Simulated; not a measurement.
# The gap of Sb2S3 (Stibnite): a ladder of methods and an error budget, part 3 of 3

Aim: a best estimate of the quasiparticle gap of Sb2S3 (Stibnite), with each correction and its cost laid out.

Density functionals, hybrids, G0W0, plane waves, PAW. Known limits of the many-body steps: not at the basis limit; no spin-orbit coupling; coarse k mesh.

So far. Step 12 (G0W0, 2×4×2 mesh, 1454 empty bands, screening to 120 eV): Against the run with 2×4×2 mesh, 676 empty bands, screening to 72 eV, the gap moves by +0.06 eV. Step 13 (G0W0@HSE06, 2×4×2 mesh, 676 empty bands, screening to …): Against the run with 2×4×2 mesh, 676 empty bands, screening to 72 eV on PBE, the gap moves by +0.24 eV, while the start moved by +0.51 eV.

In doubt: masses and optical values from hybrid runs of this build are listed as unsure (step 13), which bears on the screening that GW takes from such a start.

### Step 14. G0W0@PBE, 2×4×2 mesh, 676 empty bands, screening to 72 eV, plasmon pole

A plasmon pole stands in for the full frequency dependence of the screening; this run shows what that costs in accuracy.

This step: G0W0 on PBE, plane waves, PAW.

Input file input.yaml:

```yaml
crystal:
  lattice:
    - [11.311, 0.0, 0.0]
    - [0.0, 3.8389, 0.0]
    - [0.0, 0.0, 11.223]
  atoms:
    - { symbol: Sb, position: [0.47061, 0.25, 0.32595] }
    - { symbol: Sb, position: [0.02939, 0.75, 0.82595] }
    - { symbol: Sb, position: [0.97061, 0.25, 0.17405] }
    - { symbol: Sb, position: [0.52939, 0.75, 0.67405] }
    - { symbol: Sb, position: [0.35059, 0.75, 0.03602] }
    - { symbol: Sb, position: [0.14941, 0.25, 0.53602] }
    - { symbol: Sb, position: [0.85059, 0.75, 0.46398] }
    - { symbol: Sb, position: [0.64941, 0.25, 0.96398] }
    - { symbol: S, position: [0.29214, 0.25, 0.19181] }
    - { symbol: S, position: [0.20786, 0.75, 0.69181] }
    - { symbol: S, position: [0.79214, 0.25, 0.30819] }
    - { symbol: S, position: [0.70786, 0.75, 0.80819] }
    - { symbol: S, position: [0.5498, 0.75, 0.123] }
    - { symbol: S, position: [0.9502, 0.25, 0.623] }
    - { symbol: S, position: [0.0498, 0.75, 0.377] }
    - { symbol: S, position: [0.4502, 0.25, 0.877] }
    - { symbol: S, position: [0.3751, 0.75, 0.4389] }
    - { symbol: S, position: [0.1249, 0.25, 0.9389] }
    - { symbol: S, position: [0.8751, 0.75, 0.0611] }
    - { symbol: S, position: [0.6249, 0.25, 0.5611] }
kpoints:
  mp_grid: { grid: [2, 4, 2] }
hamiltonian:
  xc: pbe
scf:
  occupations: { method: fixed }
gw:
  n_empty_bands: 676
  ecut_chi: 72
  qp_bands: [v2, c2]
  qp_kpoints: band_edges
  screening: { model: godby_needs }
```

Run with:

```console
$ dft run input.yaml --threads 32 --pin off --max-ram 129024MiB --backend cuda --events-out ev --progress --plain --runs-dir out --devices 1 --max-vram 157GiB  # rebuilt from the run's record
```

Numbers of over 12 decimals in the logs are rounded to 6 here.

The program printed:

```text
GPUs: using 1 of 1 available (devices: 1).
[...]
GPU FFT provider: cuFFT
GPU libraries: cuBLAS 13.8.1, cuFFT 12.4.0, cuSOLVER 12.3.2
[...]
Crystal: 20 atoms, lattice volume = 487.323 Å³
Basis set: ecut = 420 eV, 9525 PW (Γ)
Bands: 116, of which v1, the nominal top of the filled ones, is band 96 counted from 1 (95 counted from 0)
Symmetry: 8 space group operations
[...]
k-points: 12 of 16
[...]
1    98      8.5410    -9.5556    -3.2813   -13.1294  0.7947     8.8339     8.8334  root
[...]
11    95      6.4278   -16.9929     1.9807   -14.8463  0.7687     6.2617     6.2618  root
    11    96      6.4278   -16.9929     1.9807   -14.8463  0.7687     6.2617     6.2618  root
    11    97      9.3136    -9.2608    -3.4459   -13.0219  0.7913     9.6294     9.6288  root
    11    98      9.3136    -9.2608    -3.4459   -13.0219  0.7913     9.6294     9.6288  root
[key lines of the parts left out:]
SCF converged after 7 iterations
Free energy (F): -62705.720585 eV
Fermi energy:    7.230893 eV
```

Run time: 25 s. Hardware: 1 × NVIDIA GB200 with 32 threads of Arm Neoverse V2, shared host; peak memory 4.1 GiB; 2.6 min of CPU time.

This step gave:

* bands summed: 772
* plasmon-pole fit frequency: 23.31 eV
* RPA ε∞ on this mesh (eigenvalues): 8.727, 13.10, 13.40
* plane waves in the screening matrix: 693
* G0W0 gap on the mesh: 1.577 eV
* k of the valence top: 0, 0, 0
* k of the conduction bottom: 0, 0, -0.5
* starting gap on the mesh: 1.310 eV
* least direct G0W0 gap on the computed points: 1.607 eV

Against the run with 2×4×2 mesh, 676 empty bands, screening to 72 eV, the gap moves by −0.03 eV.

### Step 15. G0W0@PBE, 2×4×2 mesh, 676 empty bands, screening to 72 eV, hard PAW files

Other atomic data (hard PAW) test the pseudisation: the cutoff goes from 420 to 510 eV and the valence electrons from 192 to 240, which opens shells that were frozen.

input.yaml: that of step 14 with these lines changed.

```diff
@@ -30,2 +30,3 @@
   xc: pbe
+  pseudopotentials: { kind: paw, source: dft }
 scf:
@@ -37,2 +38,2 @@
   qp_kpoints: band_edges
-  screening: { model: godby_needs }
+  screening: { model: contour_deformation }
```

The program printed:

```text
GPUs: using 1 of 1 available (devices: 1).
[...]
GPU FFT provider: cuFFT
GPU libraries: cuBLAS 13.8.1, cuFFT 12.4.0, cuSOLVER 12.3.2
[...]
Crystal: 20 atoms, lattice volume = 487.323 Å³
Basis set: ecut = 510 eV, 12683 PW (Γ)
Bands: 144, of which v1, the nominal top of the filled ones, is band 120 counted from 1 (119 counted from 0)
Symmetry: 8 space group operations
[...]
k-points: 12 of 16
[...]
1   122      9.4167    -9.5592    -3.2783   -13.1310  0.7715     9.7114     9.7102  root
[...]
11   119      7.3031   -17.0021     1.9843   -14.8541  0.7343     7.1388     7.1394  root
    11   120      7.3031   -17.0021     1.9843   -14.8541  0.7343     7.1388     7.1394  root
    11   121     10.1892    -9.2639    -3.4528   -13.0232  0.7677    10.4971    10.4957  root
    11   122     10.1892    -9.2639    -3.4528   -13.0232  0.7677    10.4971    10.4957  root
[key lines of the parts left out:]
SCF converged after 10 iterations
Free energy (F): -84897.587032 eV
Fermi energy:    8.107692 eV
```

It took 36 s on 1 × NVIDIA GB200 with 32 threads; peak memory 5.1 GiB.

Numbers from this step:

```yaml
bands_summed: 796
rpa_eps_infinity_on_this_mesh_eigenvalues: 8.727, 13.10, 13.40
plane_waves_in_the_screening_matrix: 693
g0w0_gap_on_the_mesh: 1.608 eV
k_of_the_valence_top: 0, 0, 0
k_of_the_conduction_bottom: 0, 0, -0.5
starting_gap_on_the_mesh: 1.309 eV
least_direct_g0w0_gap_on_the_computed_points: 1.638 eV
```

Against the run with 2×4×2 mesh, 676 empty bands, screening to 72 eV, the gap moves by +0.0002 eV.

### Step 16. G0W0@PBEsol, 2×4×2 mesh, 676 empty bands, screening to 72 eV

This step: G0W0 on PBEsol, plane waves, PAW.

input.yaml: that of step 15 with these lines changed.

```diff
@@ -29,4 +29,3 @@
 hamiltonian:
-  xc: pbe
-  pseudopotentials: { kind: paw, source: dft }
+  xc: pbesol
 scf:
```

The program printed:

```text
GPUs: using 1 of 1 available (devices: 1).
[...]
GPU FFT provider: cuFFT
GPU libraries: cuBLAS 13.8.1, cuFFT 12.4.0, cuSOLVER 12.3.2
[...]
Crystal: 20 atoms, lattice volume = 487.323 Å³
Basis set: ecut = 420 eV, 9525 PW (Γ)
Bands: 116, of which v1, the nominal top of the filled ones, is band 96 counted from 1 (95 counted from 0)
Symmetry: 8 space group operations
[...]
k-points: 12 of 16
[...]
1    98      8.3530    -9.5862    -3.2849   -13.2712  0.7703     8.7554     8.7530  root
[...]
11    95      6.3153   -16.9347     1.9600   -14.8492  0.7328     6.1895     6.1898  root
    11    96      6.3153   -16.9347     1.9600   -14.8492  0.7328     6.1895     6.1898  root
    11    97      9.1319    -9.2483    -3.4715   -13.1186  0.7668     9.5333     9.5307  root
    11    98      9.1319    -9.2483    -3.4715   -13.1186  0.7668     9.5333     9.5307  root
[key lines of the parts left out:]
SCF converged after 8 iterations
Free energy (F): -61889.252919 eV
Fermi energy:    7.111699 eV
```

Elapsed: 26 s, on 1 × NVIDIA GB200 with 32 threads; peak memory 4.1 GiB.

This step gave:

```yaml
bands_summed: 772
rpa_eps_infinity_on_this_mesh_eigenvalues: 9.225, 13.79, 14.03
plane_waves_in_the_screening_matrix: 693
g0w0_gap_on_the_mesh: 1.600 eV
k_of_the_valence_top: 0, 0, 0
k_of_the_conduction_bottom: 0, 0, -0.5
starting_gap_on_the_mesh: 1.241 eV
least_direct_g0w0_gap_on_the_computed_points: 1.632 eV
```

Against the run with 2×4×2 mesh, 676 empty bands, screening to 72 eV on HSE06, the gap moves by −0.25 eV, while the start moved by −0.57 eV.

### Step 17. The ladder

Times are wall times on 1 × NVIDIA GB200 with 32 threads of Arm Neoverse V2, shared host, good to a factor of about two. G0W0 rows are gaps on the mesh, lowered by the amount that the mesh misses the start's edges, a rough step that assumes the same correction there.

```csv
level,gap (eV),least direct gap (eV),time
PBE,1.30,1.39,2.3 s
LDA,1.21,1.27,1.7 s
PBEsol,1.23,1.31,1.8 s
PBE+SOC,1.25,1.31,3.2 s
HSE06,1.82,1.90,15 s
PBE0,2.43,2.51,16 s
DDH-PBE0,1.65,1.74,23 s
G0W0@PBE (239 empty bands),1.52,-,14 s
G0W0@PBE (676 empty bands),1.60,-,27 s
G0W0@PBE (1454 empty bands),1.66,-,70 s
G0W0@HSE06 (676 empty bands),1.85,-,97 s
"G0W0@PBE (676 empty bands, plasmon pole)",1.57,-,25 s
"G0W0@PBE (676 empty bands, hard PAW)",1.60,-,36 s
G0W0@PBEsol (676 empty bands),1.59,-,26 s
```

### Step 18. Adding up the best estimate

```csv
term,eV,running total (eV)
"G0W0 on the mesh, top rung",1.666,1.666
"to the limit, by a line in one over the bands through the two top rungs",+0.058,1.724
band edges off the mesh,−0.005,1.719
"spin-orbit change, from PBE",−0.057,1.661
```

Changes that are not added in, each against a run with equal bands and cutoff:

```csv
change,eV
start HSE06,+0.24
plasmon pole in place of full frequency,−0.03
hard PAW files,+0.0002
start PBEsol,−0.01
```

### Step 19. What came out

```yaml
pbe_gap: 1.30 eV, indirect
hse06: 1.82 eV
pbe0: 2.43 eV
ddh_pbe0: 1.65 eV
g0w0_top_rung_on_the_mesh: 1.67 eV
best_estimate_g0w0_pbe_with_spin_orbit_change: 1.66 eV
gw_settings_of_the_top_rung: 2×4×2 mesh, 1454 empty bands, screening to 120 eV
known_limits: one-shot GW, static lattice; one k mesh, untested; coarse k mesh
```

**Reading.** The best estimate for G0W0@PBE is 1.66 eV, indirect by PBE+SOC, against 1.25 eV at the start (both with spin-orbit coupling). The pair of rungs below gives a limit −0.06 eV away. Of the changes left open the largest, +0.24 eV, comes from starting at HSE06. Among the functionals DDH-PBE0 comes nearest: −0.07 eV from the estimate without its spin-orbit term (1.72 eV). HSE06 is about as near. That ranking leans on the start chosen for G0W0. The RPA ε∞ on the GW mesh averages 11.7 against 12.7 from perturbation theory, which takes a denser mesh of its own and holds the xc response as well. All runs took 6.3 min, 78 % of it in G0W0. Against experiment, by the best estimate: the gap of 1.66 eV lies +0.01 eV from the measured 1.65 eV (optical, 2019); the gap of 1.66 eV lies −0.04 eV from the measured 1.7 eV (optical, 2019); the gap of 1.66 eV lies −0.07 eV from the measured 1.73 eV (optical, 2021). An exciton line or allowed optical edge lies below the quasiparticle gap by the binding energy; a forbidden edge can push the onset above it. The calculation has static nuclei and no excitons; a measured gap holds zero-point and thermal motion, which mostly lowers it. The 2×4×2 mesh is coarse for this cell (its supercell is 15 Å along the shortest edge). The RPA ε∞ on it, from the PBE start, is 8.71, 13.04 and 13.33; such meshes misread the long-range screening, most where the gap is narrow.

[Paths, hosts, dates, memory and timing lines, banners, echoed tables and standing remarks are left out of the program output.]

[Logs are printed without paths, hosts, clocks, repeated set-up lines and the standing remarks that a program may print on its own settings, such as how far it seeks lower states.]

[Runs of the session that timed out or met a known fault of the program may be left out.]

[Cells called generated may have been cut or substituted from an entry of the Crystallography Open Database or the Materials Project.]

[Hosts, paths, dates, database ids (printed as entryN), source tags and the programs' standing remarks are cut or masked in the printed files.]
